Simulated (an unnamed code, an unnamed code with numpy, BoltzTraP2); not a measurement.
**KCl: band edges, effective masses and transport**

Wanted: the gap, valleys, effective masses and constant-relaxation-time transport of KCl.

Program: the unnamed code. Level of theory: DFT LDA, scalar-relativistic, plane waves, PAW. Results are calculated unless marked as measured.

Report form: the programs' logs are mostly left out.

## 1. The starting structure

Symmetry: Pm-3m, No. 221, cubic system. The conventional cell has a = 3.839 Å, b = 3.839 Å, c = 3.839 Å, α = 90.00°, β = 90.00°, γ = 90.00°. K has 8 Cl at 3.32 Å nearest. Nearest to Cl lie 8 K at 3.32 Å. Farther neighbours and most contacts between anions are not listed.

## 2. A first look on a coarse mesh

A cheap first run: it tells metal from semiconductor and sets the mesh and the occupations of what follows.

File input.yaml:

```yaml
crystal:
  lattice:
    - [3.839196, 0.0, 0.0]
    - [0.0, 3.839196, 0.0]
    - [0.0, 0.0, 3.839196]
  atoms:
    - { symbol: K, position: [0.0, 0.0, 0.0] }
    - { symbol: Cl, position: [0.5, 0.5, 0.5] }
kpoints:
  mp_grid: { grid: [6, 6, 6] }
hamiltonian:
  xc: lda
scf:
  occupations: { method: gaussian, width: 0.1 }
output:
  forces: true
  stress: true
  eigenvalues: true
```

Run with:

```
dft run input.yaml --threads 2 --pin off --max-ram 5120MiB --backend cpu --events-out ev --progress --plain --runs-dir out
```

The job ended after 0.54 s (2 threads of Arm Neoverse V1, shared host; peak memory 0.26 GiB; 0.96 s of CPU time).

This step gave:

| Quantity | Value |
| --- | --- |
| free energy | -2544.1325 eV |
| pressure | -3.150 GPa |
| energy per atom | -1272.0662 eV |
| volume per atom | 28.29 Å³ |
| VBM k | 0, -0.5, -0.5 |
| CBM k | 0, 0, 0 |
| gap on the ground-state mesh | 4.362 eV |
| direct gap on the ground-state mesh | 4.574 eV |

The cell starts stretched (-3.1 GPa), and the mesh shows a gap of 4.36 eV.

## 3. Relaxing the structure

Band edges move by tens of meV for each per cent of volume, so cell and ions are relaxed before anything is read from the bands.

input.yaml, the sections that differ from step 2:

```yaml
scf:
  occupations: { method: gaussian, width: 0.02 }
output:
  forces: true
  stress: true
  eigenvalues: true
  write_density: true
  write_potential: true
  elf: true
  volumetric_format: npy
relax:
  adjacent_minimum: "off"
  f_tol: 0.005
  max_steps: 80
  cell: { stress_tol: 0.05 }
# crystal, kpoints, hamiltonian: as in step 2
```

Run time: 3.5 s. Hardware: 2 threads; peak memory 0.29 GiB; 6.3 s of CPU time.

Relaxation path:

```tsv
step	energy less that of the first step (eV)	largest force component (eV/Å)	pressure (GPa)	volume (Å³)
1	0.0000	0.0000	-3.15	56.59
2	-0.0682	0.0000	-2.03	52.45
3	-0.0924	0.0000	1.18	46.32
4	-0.0984	0.0000	-0.19	48.40
5	-0.0986	0.0000	-0.01	48.09
6*	-0.0984	0.0000	-0.01	48.09
```

Relaxation steps marked * repeat the geometry before them on a plane-wave basis chosen anew for their cell, so energy and pressure can jump there.

The run keeps the 48 symmetry operations that it works with, so distortions that break them were not tested.

```tsv
conventional cell, symmetrised	before	after	change
a (Å)	3.839	3.637	-5.3 %
b (Å)	3.839	3.637	-5.3 %
c (Å)	3.839	3.637	-5.3 %
volume (Å³/atom)	28.29	24.05	-15.0 %
```

The relaxed structure:

```xyz
2
Lattice="3.6366 0.0000 0.0000 0.0000 3.6366 0.0000 0.0000 0.0000 3.6366" Properties=species:S:1:pos:R:3 pbc="T T T"
K     0.0000    0.0000    0.0000
Cl    1.8183    1.8183    1.8183
```

This step gave:

```
free energy                         : -2544.2309 eV
pressure                            : -0.01030 GPa
energy per atom                     : -1272.1155 eV
volume per atom                     : 24.05 Å³
gap on the ground-state mesh        : 5.118 eV
direct gap on the ground-state mesh : 5.357 eV
```

ELF in the ac plane at fractional y = 0.500, with atoms of Cl within 0.2 Å of it. It is the smooth field of the valence electrons, not physical close to the nuclei.

Values, 14 rows by 14 columns, each cell a mean:
```
0.01 0.01 0.02 0.05 0.09 0.13 0.16 0.17 0.15 0.12 0.08 0.03 0.01 0.01
0.01 0.02 0.05 0.17 0.32 0.45 0.52 0.53 0.50 0.42 0.29 0.12 0.04 0.01
0.02 0.04 0.17 0.44 0.63 0.74 0.78 0.79 0.77 0.72 0.60 0.35 0.12 0.03
0.03 0.11 0.37 0.68 0.80 0.85 0.86 0.86 0.86 0.84 0.79 0.60 0.29 0.08
0.05 0.17 0.51 0.78 0.85 0.86 0.84 0.82 0.85 0.87 0.84 0.72 0.42 0.12
0.06 0.22 0.59 0.82 0.86 0.83 0.66 0.57 0.72 0.85 0.86 0.77 0.50 0.15
0.06 0.24 0.62 0.83 0.86 0.78 0.47 0.30 0.57 0.82 0.86 0.79 0.53 0.17
0.06 0.23 0.61 0.82 0.86 0.81 0.59 0.47 0.66 0.84 0.86 0.78 0.52 0.16
0.05 0.19 0.54 0.79 0.86 0.86 0.81 0.78 0.83 0.86 0.85 0.74 0.45 0.13
0.04 0.12 0.41 0.71 0.82 0.86 0.86 0.86 0.86 0.85 0.80 0.63 0.32 0.09
0.02 0.06 0.23 0.53 0.71 0.79 0.82 0.83 0.82 0.78 0.68 0.44 0.17 0.05
0.01 0.02 0.07 0.23 0.41 0.54 0.61 0.62 0.59 0.51 0.37 0.17 0.05 0.02
0.01 0.01 0.02 0.06 0.12 0.19 0.23 0.24 0.22 0.17 0.11 0.04 0.02 0.01
0.01 0.01 0.01 0.02 0.04 0.05 0.06 0.06 0.06 0.05 0.03 0.02 0.01 0.01
```
Columns run along a (3.6 Å), rows up along c (3.6 Å). Atoms in or near the plane, at fractional coordinates: Cl at (0.50, 0.50).

Electrostatic potential energy in the ac plane at fractional y = 0.500, with atoms of Cl within 0.2 Å of it. With pseudopotentials it is smooth inside the atoms' cores, unlike the true potential.

Values in eV, 14 rows by 14 columns, each cell a mean:
```
  7   8   8   9   9   9  10  10  10   9   9   8   8   7
  8   8   8   9   9   9   9   9   9   9   9   9   8   8
  8   8   9   9   8   7   6   5   6   7   8   9   9   8
  9   9   9   8   5   0  -8 -10  -6   2   6   8   9   9
  9   9   9   6  -1 -16 -30 -33 -27 -11   2   7   9   9
 10  10   9   4 -10 -32 -45 -47 -43 -27  -6   6   9  10
 10  10   8   2 -15 -39 -49 -49 -47 -33 -10   5   9  10
 10  10   8   3 -12 -35 -47 -49 -45 -30  -8   6   9  10
  9   9   9   6  -3 -21 -35 -39 -32 -16   0   7   9   9
  9   9   9   8   5  -3 -12 -15 -10  -1   5   8   9   9
  8   9   9   9   8   6   3   2   4   6   8   9   9   9
  8   8   8   9   9   9   8   8   9   9   9   9   8   8
  7   8   8   9   9   9  10  10  10   9   9   8   8   8
  7   7   8   8   9   9  10  10  10   9   9   8   8   7
```
Columns run along a (3.6 Å; values clipped at the 3rd and 97th percentile), rows up along c (3.6 Å). Atoms in or near the plane, at fractional coordinates: Cl at (0.50, 0.50).

Valence density in the ac plane at fractional y = 0.500, with atoms of Cl within 0.2 Å of it. It is the smooth field of the valence electrons, not physical close to the nuclei.

Ten even steps from '0' (0.0 e/Å³) to '9' (1.7 e/Å³), each cell a mean:
```
00000000000000
00000000000000
00000122210000
00012356531000
00014799963100
00026986995200
00137941696200
00126974895200
00024899973100
00012467642000
00001223211000
00000011000000
00000000000000
00000000000000
```
Columns run along a (3.6 Å), rows up along c (3.6 Å). Atoms in or near the plane, at fractional coordinates: Cl at (0.50, 0.50).

## 4. Relaxation

This relaxation starts from the cell in which the run before ended, with a plane-wave basis chosen for that cell.

input.yaml, the sections that differ from step 3:

```yaml
crystal:
  lattice:
    - [3.6365785285, 0.0, 0.0]
    - [0.0, 3.6365785285, 0.0]
    - [0.0, 0.0, 3.6365785285]
  atoms:
    - { symbol: K, position: [0.0, 0.0, 0.0] }
    - { symbol: Cl, position: [0.5, 0.5, 0.5] }
output:
  forces: true
  stress: true
  eigenvalues: true
# kpoints, hamiltonian, scf, relax: as in step 3
```

Wall time 1.1 s (2 threads); peak memory 0.27 GiB; 2 s of CPU time.

Little changed from the start: no atom moved by 0.005 Å and no cell edge by 0.1 %.

## 5. Tight relaxation

The runs that follow take small differences, which need a base closer to rest than an ordinary relaxation gives.

input.yaml, the sections that differ from step 4:

```yaml
scf:
  occupations: { method: fixed }
relax:
  adjacent_minimum: "off"
  f_tol: 0.001
  max_steps: 60
  cell: { stress_tol: 0.01 }
# crystal, kpoints, hamiltonian, output: as in step 4
```

Run time: 2 s. Hardware: 2 threads; peak memory 0.27 GiB.

Little changed from the start: no atom moved by 0.005 Å and no cell edge by 0.1 %.

A gap read on the k-mesh alone can miss the band edges.

This step gave:

* pressure: -0.003500 GPa
* volume per atom: 24.04 Å³
* gap on the ground-state mesh: 5.119 eV
* direct gap on the ground-state mesh: 5.358 eV

## 6. Bands over the whole zone

A mesh of 18×18×18 points at fixed density shows where the extrema lie and feeds the interpolation.

File input.yaml:

```yaml
crystal:
  lattice:
    - [3.6362932794, 0.0, 0.0]
    - [0.0, 3.6362932794, 0.0]
    - [0.0, 0.0, 3.6362932794]
  atoms:
    - { symbol: K, position: [0.0, 0.0, 0.0] }
    - { symbol: Cl, position: [0.5, 0.5, 0.5] }
kpoints:
  mp_grid: { grid: [6, 6, 6] }
  band_path:
    path:
      - [[0.0, 0.0, 0.0], [0.0, 0.5, 0.0], [0.5, 0.5, 0.0], [0.0, 0.0, 0.0], [0.5, 0.5, 0.5], [0.0, 0.5, 0.0]]
      - [[0.5, 0.5, 0.5], [0.5, 0.5, 0.0]]
    npoints: 8
hamiltonian:
  xc: lda
scf:
  occupations: { method: gaussian, width: 0.01 }
  n_extra_bands: 8
output:
  eigenvalues: true
  boltztrap: { nscf_kmesh: [18, 18, 18] }
checkpoint:
  read: start.run
  write: ck
  compress: false
  write_wavefunctions: false
  write_every: 100000
```

Wall time 3.2 s (2 threads); peak memory 0.31 GiB; 6.2 s of CPU time.

Electronic bands along the path, in eV, zero at the Fermi level of the run; v1 is the highest filled band, c1 the lowest empty one:

```tsv
point	v3	v2	v1	c1	c2	c3	c4
Γ	-2.80	-2.80	-2.80	2.56	3.47	3.47	8.25
halfway	-3.99	-2.83	-2.83	3.91	4.04	4.97	8.11
X	-4.89	-2.87	-2.87	5.09	5.59	6.29	7.23
halfway	-4.48	-3.52	-2.72	4.35	5.15	6.91	7.06
M	-4.05	-4.05	-2.56	3.32	4.60	6.22	6.22
halfway	-3.97	-3.54	-2.78	4.46	4.59	5.84	7.08
Γ	-2.80	-2.80	-2.80	2.56	3.47	3.47	8.25
halfway	-3.71	-3.62	-3.62	5.60	5.68	5.68	6.47
R	-4.37	-4.37	-4.37	6.37	6.37	6.37	7.82
halfway	-4.34	-3.70	-3.39	5.07	5.52	5.85	7.38
X	-4.89	-2.87	-2.87	5.09	5.59	6.29	7.23
jump to R	-4.37	-4.37	-4.37	6.37	6.37	6.37	7.82
halfway	-4.21	-4.21	-3.58	4.55	6.19	6.19	6.30
M	-4.05	-4.05	-2.56	3.32	4.60	6.22	6.22
```

The path shows an indirect gap of 5.12 eV (valence top at M, conduction bottom at Γ). The least direct gap is 5.36 eV.

## 7. Curvature at the band edges

The curvature is taken from levels at small steps around each extremum, in 13 directions and at two step lengths.

input.yaml, the sections that differ from step 6:

```yaml
kpoints:
  mp_grid: { grid: [6, 6, 6] }
output:
  eigenvalues: true
  eigenstates:
    kpoints:
      - [0.0, 0.0, 0.0]
      - [0.004629872, 0.0, 0.0]
      - [0.0, 0.004629872, 0.0]
      - [0.0, 0.0, 0.004629872]
      - [0.003273814, 0.003273814, 0.0]
      - [0.003273814, -0.003273814, 0.0]
      - [0.003273814, 0.0, 0.003273814]
      - [0.003273814, 0.0, -0.003273814]
      [... 204 more points cut here ...]
# crystal, hamiltonian, scf, checkpoint: as in step 6
```

Wall time 3.1 s (2 threads); peak memory 0.31 GiB; 6 s of CPU time.

Numbers from this step:

- gap: 5.119 eV
- least direct gap at the extrema: 5.358 eV

Principal masses from central differences at 0.008 and 0.03 1/Å; none where several bands meet, where no mass tensor could be fitted or where the gap at the point is too small for a parabola. Band extrema:

```tsv
band	point	k1	k2	k3	valleys in the zone	degeneracy	E - E_VBM (eV)	direct gap there (eV)	m1 (m_e)	m2 (m_e)	m3 (m_e)	DOS mass of one valley (m_e)	conductivity mass (m_e)	non-parabolicity (1/eV)
conduction	Γ	0	0	0	1	1	5.119	5.358	0.368	0.368	0.368	0.368	0.368	-
conduction	M	0	-0.5	-0.5	3	1	5.875	5.875	0.526	0.578	0.578	0.56	0.559	-
valence	M	0	-0.5	-0.5	3	1	0	5.875	0.479	3.42	3.42	1.77	1.12	-
valence	Γ	0	0	0	1	3	-0.2385	5.358	-	-	-	-	-	-
```

Cartesian directions of the cell. Directional masses, by row:

```tsv
band	point	branch from the edge	offset from the edge (eV)	m along 100 (m_e)	m along 010 (m_e)	m along 001 (m_e)	m along 110 (m_e)	m along 101 (m_e)	m along 011 (m_e)	m along 111 (m_e)
conduction	Γ	1	0	0.368	0.368	0.368	0.368	0.368	0.368	0.368
conduction	M	1	0	0.526	0.578	0.578	0.55	0.55	0.578	0.559
valence	M	1	0	0.478	3.41	3.41	0.84	0.84	3.41	1.12
valence	Γ	1	0	17.4	17.4	17.4	17.4	17.4	17.4	1.74
valence	Γ	2	0	17.4	17.4	17.4	1.2	1.2	1.2	1.74
valence	Γ	3	0	0.386	0.386	0.386	0.552	0.552	0.552	0.646
```

Band alignment, in eV, zero at the valence-band maximum:

```tsv
	energy (eV)
conduction Γ	5.12
conduction M	5.88
valence M	0.00
valence Γ	-0.24
valence Γ	-0.24
valence Γ	-0.24
```

The refined gap is 5.119 eV, within a few meV of the value on the ground-state mesh.

## 8. Boltzmann transport at constant relaxation time

The bands are interpolated by star functions and summed on a fine mesh. With rigid bands and one relaxation time τ, the Seebeck coefficient is free of τ and the conductivities scale with it.

This step: DFT LDA, scalar-relativistic, plane waves, PAW (unnamed code with numpy post-processing).

Numbers from this step:

| Item | Value |
| --- | --- |
| hole density-of-states mass at 300 K | 3.99 m_e, all valleys |
| electron density-of-states mass at 300 K | 0.372 m_e, all valleys; rough where light |
| gap used | 5.119 eV |

Rigid bands, constant relaxation time; rows that the mesh does not resolve are left out; x, y and z agree. Transport, by row, the first 40 of 48 rows:

```tsv
T (K)	doping (cm^-3, + holes)	mu - E_VBM (eV)	S x (uV/K)	sigma/tau x (1/(Ω m s))	kappa_e/tau x (W/(m K s))	S² sigma/tau x (W/(m K² s))	R_H, B along z (cm³/C)	Lorenz number (1e-8 V²/K²)	conductivity mass (m_e)	minority/majority carriers	mean S with tau ~ 1/DOS (uV/K)
300	-1.00e21	5.902	-21.9	5.19e19	3.98e14	2.49e10	-0.00622	2.56	0.543	1.40e-100	30.5
300	-3.00e20	5.518	-26.7	1.89e19	1.36e14	1.34e10	-0.0208	2.41	0.448	1.30e-93	-14.2
300	-1.00e20	5.319	-53.1	6.85e18	4.77e13	1.93e10	-0.0624	2.32	0.411	9.00e-90	-31.7
300	-3.00e19	5.206	-106.7	2.15e18	1.38e13	2.44e10	-0.209	2.14	0.394	2.40e-87	-73.7
300	-1.00e19	5.149	-178.9	7.33e17	4.34e12	2.35e10	-0.625	1.97	0.384	6.30e-86	-140
300	-3.00e18	5.107	-273.7	2.22e17	1.26e12	1.66e10	-2.08	1.89	0.381	1.10e-84	-230.1
300	-1.00e18	5.076	-365.6	7.42e16	4.14e11	9.92e9	-6.24	1.86	0.38	1.10e-83	-320.3
300	-1.00e17	5.015	-562.7	7.43e15	4.11e10	2.35e9	-62.4	1.84	0.379	1.10e-81	-516.5
300	1.00e17	0.1965	873.5	2.28e15	1.33e10	1.74e9	31.8	1.95	1.24	1.10e-81	813.9
300	1.00e18	0.1369	675.1	2.28e16	1.33e11	1.04e10	3.18	1.95	1.24	1.10e-83	615.5
300	3.00e18	0.1084	580.5	6.83e16	3.99e11	2.30e10	1.06	1.95	1.24	1.30e-84	521
300	1.00e19	0.077	477.1	2.27e17	1.33e12	5.18e10	0.318	1.95	1.24	1.10e-85	417.7
300	3.00e19	0.0478	383.4	6.81e17	4.01e12	1.00e11	0.106	1.96	1.24	1.20e-86	324.4
300	1.00e20	0.0137	283.1	2.26e18	1.35e13	1.81e11	0.0315	1.99	1.25	9.60e-88	225
300	3.00e20	-0.0226	197.5	6.65e18	4.13e13	2.59e11	0.0104	2.07	1.27	7.90e-89	141.3
300	1.00e21	-0.078	120.4	2.11e19	1.43e14	3.05e11	0.00294	2.26	1.34	2.80e-90	66.4
600	-1.00e21	5.883	-44.2	5.18e19	8.51e14	1.01e11	-0.00623	2.73	0.543	2.70e-50	28.8
600	-3.00e20	5.512	-52.9	1.87e19	2.60e14	5.25e10	-0.0208	2.32	0.452	1.20e-46	-28
600	-1.00e20	5.307	-100.3	6.75e18	8.67e13	6.79e10	-0.0625	2.14	0.418	1.80e-44	-65.2
600	-3.00e19	5.181	-177.8	2.10e18	2.49e13	6.64e10	-0.209	1.98	0.402	7.00e-43	-134.6
600	-1.00e19	5.104	-263.1	7.10e17	8.08e12	4.91e10	-0.626	1.9	0.397	9.30e-42	-216.4
600	-3.00e18	5.034	-363.3	2.14e17	2.39e12	2.83e10	-2.09	1.86	0.395	1.20e-40	-315.1
600	-1.00e18	4.975	-456.9	7.15e16	7.95e11	1.49e10	-6.26	1.85	0.394	1.10e-39	-408.2
600	-1.00e17	4.855	-654.9	7.15e15	7.94e10	3.07e9	-62.6	1.85	0.394	1.10e-37	-605.9
600	1.00e17	0.4571	992.1	1.99e15	2.56e10	1.96e9	28.3	2.14	1.42	1.10e-37	908.6
600	1.00e18	0.338	793.7	1.99e16	2.56e11	1.25e10	2.83	2.14	1.42	1.10e-39	710.2
600	3.00e18	0.2812	699	5.97e16	7.67e11	2.92e10	0.944	2.14	1.42	1.30e-40	615.5
600	1.00e19	0.2187	595.4	1.99e17	2.56e12	7.05e10	0.283	2.14	1.42	1.10e-41	511.9
600	3.00e19	0.1615	501.2	5.96e17	7.67e12	1.50e11	0.0942	2.14	1.42	1.30e-42	417.7
600	1.00e20	0.0978	399	1.98e18	2.55e13	3.15e11	0.0281	2.15	1.42	1.10e-43	315.3
600	3.00e20	0.0368	308.5	5.86e18	7.62e13	5.58e11	0.00922	2.17	1.44	1.10e-44	224.6
600	1.00e21	-0.0385	218	1.88e19	2.48e14	8.96e11	0.00262	2.2	1.5	7.90e-46	133.2
900	-1.00e21	5.857	-68.1	5.16e19	1.33e15	2.39e11	-0.00625	2.87	0.546	2.50e-33	21.9
900	-3.00e20	5.5	-79.9	1.84e19	3.85e14	1.18e11	-0.0209	2.32	0.459	8.30e-31	-41.1
900	-1.00e20	5.287	-139.1	6.61e18	1.23e14	1.28e11	-0.0626	2.06	0.427	3.90e-29	-95.5
900	-3.00e19	5.141	-226.4	2.04e18	3.55e13	1.05e11	-0.209	1.93	0.413	8.60e-28	-177.7
900	-1.00e19	5.039	-315.7	6.89e17	1.17e13	6.86e10	-0.626	1.88	0.409	9.50e-27	-265
900	-3.00e18	4.94	-417.4	2.07e17	3.48e12	3.61e10	-2.09	1.86	0.408	1.10e-25	-366
900	-1.00e18	4.853	-511.5	6.92e16	1.16e12	1.81e10	-6.26	1.86	0.407	1.10e-24	-459.9
900	-1.00e17	4.674	-709.7	6.92e15	1.16e11	3.49e9	-62.6	1.85	0.407	1.10e-22	-657.9
```

Mean of the diagonal. Table of Seebeck coefficient by p-type doping:

```tsv
p-type doping (cm^-3)	300 K (μV/K)	600 K (μV/K)	900 K (μV/K)
1.0e17	874	992	1064
1.0e18	675	794	865
3.0e18	580	699	771
1.0e19	477	595	667
3.0e19	383	501	573
1.0e20	283	399	470
3.0e20	198	308	377
1.0e21	120	218	279
```

The density of states has structure finer than the step of the table below, so its rows give means over 0.25 eV, whole bins alone (the curve runs from -1.5 to 6.58 eV). Peaks (eV: height): -0.300: 6.84.

The density of states by energy, zero at the valence-band maximum; means over each step:

energy (eV), density of states (states/eV/cell) and a bar:
```
    -1.25       2.69 ####################
    -1.00       2.42 ##################
    -0.75       2.51 ##################
    -0.50       3.15 #######################
    -0.25       4.07 ##############################
     0.00       0.36 ###
     0.25       0.00 
     0.50       0.00 
     0.75       0.00 
     1.00       0.00 
     1.25       0.00 
     1.50       0.00 
     1.75       0.00 
     2.00       0.00 
     2.25       0.00 
     2.50       0.00 
     2.75       0.00 
     3.00       0.00 
     3.25       0.00 
     3.50       0.00 
     3.75       0.00 
     4.00       0.00 
     4.25       0.00 
     4.50       0.00 
     4.75       0.00 
     5.00       0.00 
     5.25       0.03 
     5.50       0.06 
     5.75       0.09 #
     6.00       0.29 ##
     6.25       0.63 #####
```

Settings: bands on 18×18×18 points, 1452 star functions (5 a point), sums on 105×105×105; no shift of the gap.

The thermal density-of-states mass of electrons, 0.37 mₑ, agrees with 0.37 mₑ from the curvature and the valley count.

## 9. BoltzTraP2

A public code on the same bands checks the own sums.

This step: DFT LDA, scalar-relativistic, plane waves, PAW; rigid bands, constant relaxation time (BoltzTraP2 26.3.1).

Run with:

```
btp2 -vv -n 2 interpolate -m 8 -e -0.16 -E 0.16 boltztrap.boltztrap
btp2 -vv -n 2 integrate interpolation.bt2 250:800:250
```

Wall time 6.3 s (2 threads); peak memory 0.51 GiB.

(Continued in part 2 of 2.)

[Launcher and loader lines and one remark on files are left out of these logs.]

[Logs are printed without paths, hosts, clocks, repeated set-up lines and the standing remarks that a program may print on its own settings, such as how far it seeks lower states.]

[Hosts, paths, dates, database ids (printed as entryN), source tags and the programs' standing remarks are cut or masked in the printed files.]
